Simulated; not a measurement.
## Bands, cutoff and cost in G0W0 for CaSnO3 (Megawite)

Wanted: a G0W0 gap for CaSnO3 (Megawite) that is converged in bands and cutoff, or an estimate of the limit.

Calculated with an electronic-structure code; G0W0 on LDA, plane waves, PAW.

This is a report of a sequence of runs, with most program output left out.

**1. Set-up**

It takes space group Pnma (No. 62, orthorhombic). Conventional cell: a = 5.681 Å, b = 7.906 Å, c = 5.532 Å, α = 90.00°, β = 90.00°, γ = 90.00°. Ca has 8 O at 2.34 to 2.79 Å nearest. Sn has 6 O at 2.06 Å nearest. Nearest to O lie 2 Sn at 2.06 Å and 2 Ca at 2.34 to 2.41 Å. O has 2 Sn at 2.06 Å and 3 Ca at 2.36 to 2.79 Å nearest. Farther neighbours and most contacts between anions are not listed.

The cell and positions come from the Crystallography Open Database and are kept as given unless a step says otherwise. The default PAW set here is soft_2. Its files were made with PBE.

**2. 153 empty bands, screening to 42 eV**

Now the one-shot GW correction: screening in the RPA, then the self-energy of the levels asked for.

File input.yaml:

```yaml
crystal:
  lattice:
    - [5.681, 0.0, 0.0]
    - [0.0, 7.906, 0.0]
    - [0.0, 0.0, 5.532]
  atoms:
    - { symbol: Ca, position: [0.0509, 0.25, 0.9869] }
    - { symbol: Ca, position: [0.9491, 0.75, 0.0131] }
    - { symbol: Ca, position: [0.4491, 0.75, 0.4869] }
    - { symbol: Ca, position: [0.5509, 0.25, 0.5131] }
    - { symbol: Sn, position: [0.5, 0.0, 0.0] }
    - { symbol: Sn, position: [0.5, 0.5, 0.0] }
    - { symbol: Sn, position: [0.0, 0.0, 0.5] }
    - { symbol: Sn, position: [0.0, 0.5, 0.5] }
    - { symbol: O, position: [0.4615, 0.25, 0.0994] }
    - { symbol: O, position: [0.5385, 0.75, 0.9006] }
    - { symbol: O, position: [0.0385, 0.75, 0.5994] }
    - { symbol: O, position: [0.9615, 0.25, 0.4006] }
    - { symbol: O, position: [0.2981, 0.0514, 0.6992] }
    - { symbol: O, position: [0.7019, 0.5514, 0.3008] }
    - { symbol: O, position: [0.2019, 0.9486, 0.1992] }
    - { symbol: O, position: [0.7981, 0.4486, 0.8008] }
    - { symbol: O, position: [0.7019, 0.9486, 0.3008] }
    - { symbol: O, position: [0.2981, 0.4486, 0.6992] }
    - { symbol: O, position: [0.7981, 0.0514, 0.8008] }
    - { symbol: O, position: [0.2019, 0.5514, 0.1992] }
kpoints:
  mp_grid: { grid: [2, 2, 2] }
hamiltonian:
  xc: lda
scf:
  occupations: { method: fixed }
gw:
  n_empty_bands: 153
  ecut_chi: 42
  qp_bands: [v4, c4]
  qp_kpoints: band_edges
  screening: { model: contour_deformation }
```

The run is started by

```bash
$ dft run input.yaml --threads 24 --pin off --max-ram 82944MiB --backend cuda --events-out ev --progress --plain --runs-dir out --devices 1 --max-vram 78GiB
```

The job ended after 3.3 s (1 × NVIDIA GB200 (shared by 2 runs) with 24 threads of Arm Neoverse V2, shared host; peak memory 1.4 GiB).

Numbers from this step:

| Quantity | Value |
| --- | --- |
| bands summed | 237 |
| RPA ε∞ on this mesh (eigenvalues) | 4.433, 4.434, 4.633 |
| plane waves in the screening matrix | 147 |
| q-points in the mesh | 8 |
| G0W0 gap on the mesh | 4.253 eV |
| k of the valence top | -0.5, 0, -0.5 |
| k of the conduction bottom | 0, 0, 0 |
| starting gap on the mesh | 2.523 eV |
| Z at the valence top | 0.7595 |
| Z at the conduction bottom | 0.8132 |
| least direct G0W0 gap on the computed points | 4.330 eV |

The gap on the mesh goes from 2.52 eV to 4.25 eV, a correction of +1.73 eV. Between the two edge states, bare exchange in place of the xc potential would open the gap by 9.21 eV, and correlation takes back 7.48 eV.

**3. 434 empty bands, screening to 84 eV**

Bands and screening cutoff are moved together, since each hides the error of the other.

Edit input.yaml of step 2 so:

```diff
@@ -33,4 +33,4 @@
 gw:
-  n_empty_bands: 153
-  ecut_chi: 42
+  n_empty_bands: 434
+  ecut_chi: 84
   qp_bands: [v4, c4]
```

Wall time 4.8 s (1 × NVIDIA GB200 (shared by 2 runs) with 24 threads); peak memory 1.9 GiB.

Numbers from this step:

```yaml
bands_summed: 518
rpa_eps_infinity_on_this_mesh_eigenvalues: 4.422, 4.430, 4.619
plane_waves_in_the_screening_matrix: 427
q_points_in_the_mesh: 8
g0w0_gap_on_the_mesh: 4.112 eV
k_of_the_valence_top: -0.5, 0, -0.5
k_of_the_conduction_bottom: 0, 0, 0
starting_gap_on_the_mesh: 2.523 eV
z_at_the_valence_top: 0.7519
z_at_the_conduction_bottom: 0.8047
least_direct_g0w0_gap_on_the_computed_points: 4.205 eV
```

Against the run with 2×2×2 mesh, 153 empty bands, screening to 42 eV, the gap moves by −0.14 eV.

**4. 934 empty bands, screening to 140 eV**

Edit input.yaml of step 3 so:

```diff
@@ -33,4 +33,4 @@
 gw:
-  n_empty_bands: 434
-  ecut_chi: 84
+  n_empty_bands: 934
+  ecut_chi: 140.0
   qp_bands: [v4, c4]
```

Run time: 11 s. Hardware: 1 × NVIDIA GB200 (shared by 2 runs) with 24 threads; peak memory 2.9 GiB; 34 s of CPU time.

This step gave:

```yaml
bands_summed: 1018
rpa_eps_infinity_on_this_mesh_eigenvalues: 4.365, 4.366, 4.555
plane_waves_in_the_screening_matrix: 943
g0w0_gap_on_the_mesh: 4.135 eV
k_of_the_valence_top: -0.5, 0, -0.5
k_of_the_conduction_bottom: 0, 0, 0
starting_gap_on_the_mesh: 2.523 eV
least_direct_g0w0_gap_on_the_computed_points: 4.228 eV
```

Against the run with 2×2×2 mesh, 434 empty bands, screening to 84 eV, the gap moves by +0.02 eV.

**5. Changing the frequency model: 2×2×2 mesh, 434 empty bands, screening to 84 eV, plasmon pole**

A plasmon pole stands in for the full frequency dependence of the screening; this run shows what that costs in accuracy. Bands and cutoff differ from the step before, so it is read against an earlier run that matches them.

Edit input.yaml of step 4 so:

```diff
@@ -33,6 +33,6 @@
 gw:
-  n_empty_bands: 934
-  ecut_chi: 140.0
+  n_empty_bands: 434
+  ecut_chi: 84
   qp_bands: [v4, c4]
   qp_kpoints: band_edges
-  screening: { model: contour_deformation }
+  screening: { model: godby_needs }
```

The job ended after 5.5 s (1 × NVIDIA GB200 (shared by 2 runs) with 24 threads; peak memory 1.8 GiB).

This step gave:

| Item | Value |
| --- | --- |
| bands summed | 518 |
| plasmon-pole fit frequency | 30.53 eV |
| RPA ε∞ on this mesh (eigenvalues) | 4.422, 4.430, 4.619 |
| plane waves in the screening matrix | 427 |
| G0W0 gap on the mesh | 4.166 eV |
| k of the valence top | -0.5, 0, -0.5 |
| k of the conduction bottom | 0, 0, 0 |
| starting gap on the mesh | 2.523 eV |
| least direct G0W0 gap on the computed points | 4.261 eV |

Against the run with 2×2×2 mesh, 434 empty bands, screening to 84 eV, the gap moves by +0.05 eV.

**6. Changing the files: 2×2×2 mesh, 434 empty bands, screening to 84 eV, hard PAW files**

Other atomic data (hard PAW) test the pseudisation: the cutoff goes from 420 to 930 eV and the valence electrons from 168 to 200, which opens shells that were frozen.

Edit input.yaml of step 5 so:

```diff
@@ -30,2 +30,3 @@
   xc: lda
+  pseudopotentials: { kind: paw, source: dft }
 scf:
@@ -37,2 +38,2 @@
   qp_kpoints: band_edges
-  screening: { model: godby_needs }
+  screening: { model: contour_deformation }
```

The job ended after 9.5 s (1 × NVIDIA GB200 (shared by 2 runs) with 24 threads; peak memory 3.4 GiB; 29 s of CPU time).

Numbers from this step:

```yaml
bands_summed: 534
rpa_eps_infinity_on_this_mesh_eigenvalues: 4.421, 4.430, 4.619
plane_waves_in_the_screening_matrix: 427
g0w0_gap_on_the_mesh: 4.120 eV
k_of_the_valence_top: -0.5, 0, -0.5
k_of_the_conduction_bottom: 0, 0, 0
starting_gap_on_the_mesh: 2.526 eV
least_direct_g0w0_gap_on_the_computed_points: 4.213 eV
```

Against the run with 2×2×2 mesh, 434 empty bands, screening to 84 eV, the gap moves by +0.008 eV.

**7. The runs together**

Times are wall times on 1 × NVIDIA GB200 (shared by 2 runs) with 24 threads of Arm Neoverse V2, shared host, good to a factor of about two.

```csv
mesh,files,frequency,bands summed,cutoff (eV),start (eV),G0W0 (eV),time,host memory (GiB)
2×2×2,default PAW,contour deformation,237,42,2.523,4.253,3.3 s,1.4
2×2×2,default PAW,contour deformation,518,84,2.523,4.112,4.8 s,1.9
2×2×2,default PAW,contour deformation,1018,140,2.523,4.135,11 s,2.9
2×2×2,default PAW,plasmon pole,518,84,2.523,4.166,5.5 s,1.8
2×2×2,hard PAW,contour deformation,534,84,2.526,4.120,9.5 s,3.4
```

The parts of the quasiparticle energy at the two band edges (eV; QP = start + Σx + Σc − Vxc):

```csv
run,edge,start,Σx,Σc,Vxc,Z,QP
237 bands,valence top,8.34,-26.14,5.02,-20.85,0.76,8.07
237 bands,conduction bottom,10.86,-15.49,-2.47,-19.41,0.81,12.32
518 bands,valence top,8.34,-26.14,4.88,-20.85,0.75,7.93
518 bands,conduction bottom,10.86,-15.49,-2.75,-19.41,0.80,12.04
1018 bands,valence top,8.34,-26.14,4.63,-20.85,0.75,7.68
1018 bands,conduction bottom,10.86,-15.49,-2.98,-19.41,0.80,11.81
```

**8. Summary of results**

```
237 bands, 42 eV   : 4.253 eV
518 bands, 84 eV   : 4.112 eV
1018 bands, 140 eV : 4.135 eV
mesh and start     : 2×2×2, LDA
```

**Reading.** From 237 to 1018 bands the gap moves by −0.12 eV while the time grows 3.5-fold. Σc changes by −0.39 eV at the valence top and −0.51 eV at the conduction bottom, so the levels themselves move more than the gap between them. The gap turns back along the series, so no limit is drawn from it. The plasmon-pole model gives +0.05 eV against contour deformation, 3 % of the correction, and saved no time in this program. Hard PAW files move the gap by +0.01 eV at equal bands and cutoff, +0.003 eV of it in the start. The 2×2×2 mesh is coarse for this cell (its supercell is 11 Å along the shortest edge). The RPA ε∞ on it, from the LDA start, is 4.36, 4.37 and 4.55; such meshes misread the long-range screening, most where the gap is narrow. The many-body steps are scalar-relativistic: spin-orbit coupling is not in them.

[Paths, hosts, dates, memory and timing lines, banners, echoed tables and standing remarks are left out of the program output.]

[Logs are printed without paths, hosts, clocks, repeated set-up lines and the standing remarks that a program may print on its own settings, such as how far it seeks lower states.]

[Runs of the session that timed out or met a known fault of the program may be left out.]

[Cells called generated may have been cut or substituted from an entry of the Crystallography Open Database or the Materials Project.]

[Hosts, paths, dates, database ids (printed as entryN), source tags and the programs' standing remarks are cut or masked in the printed files.]
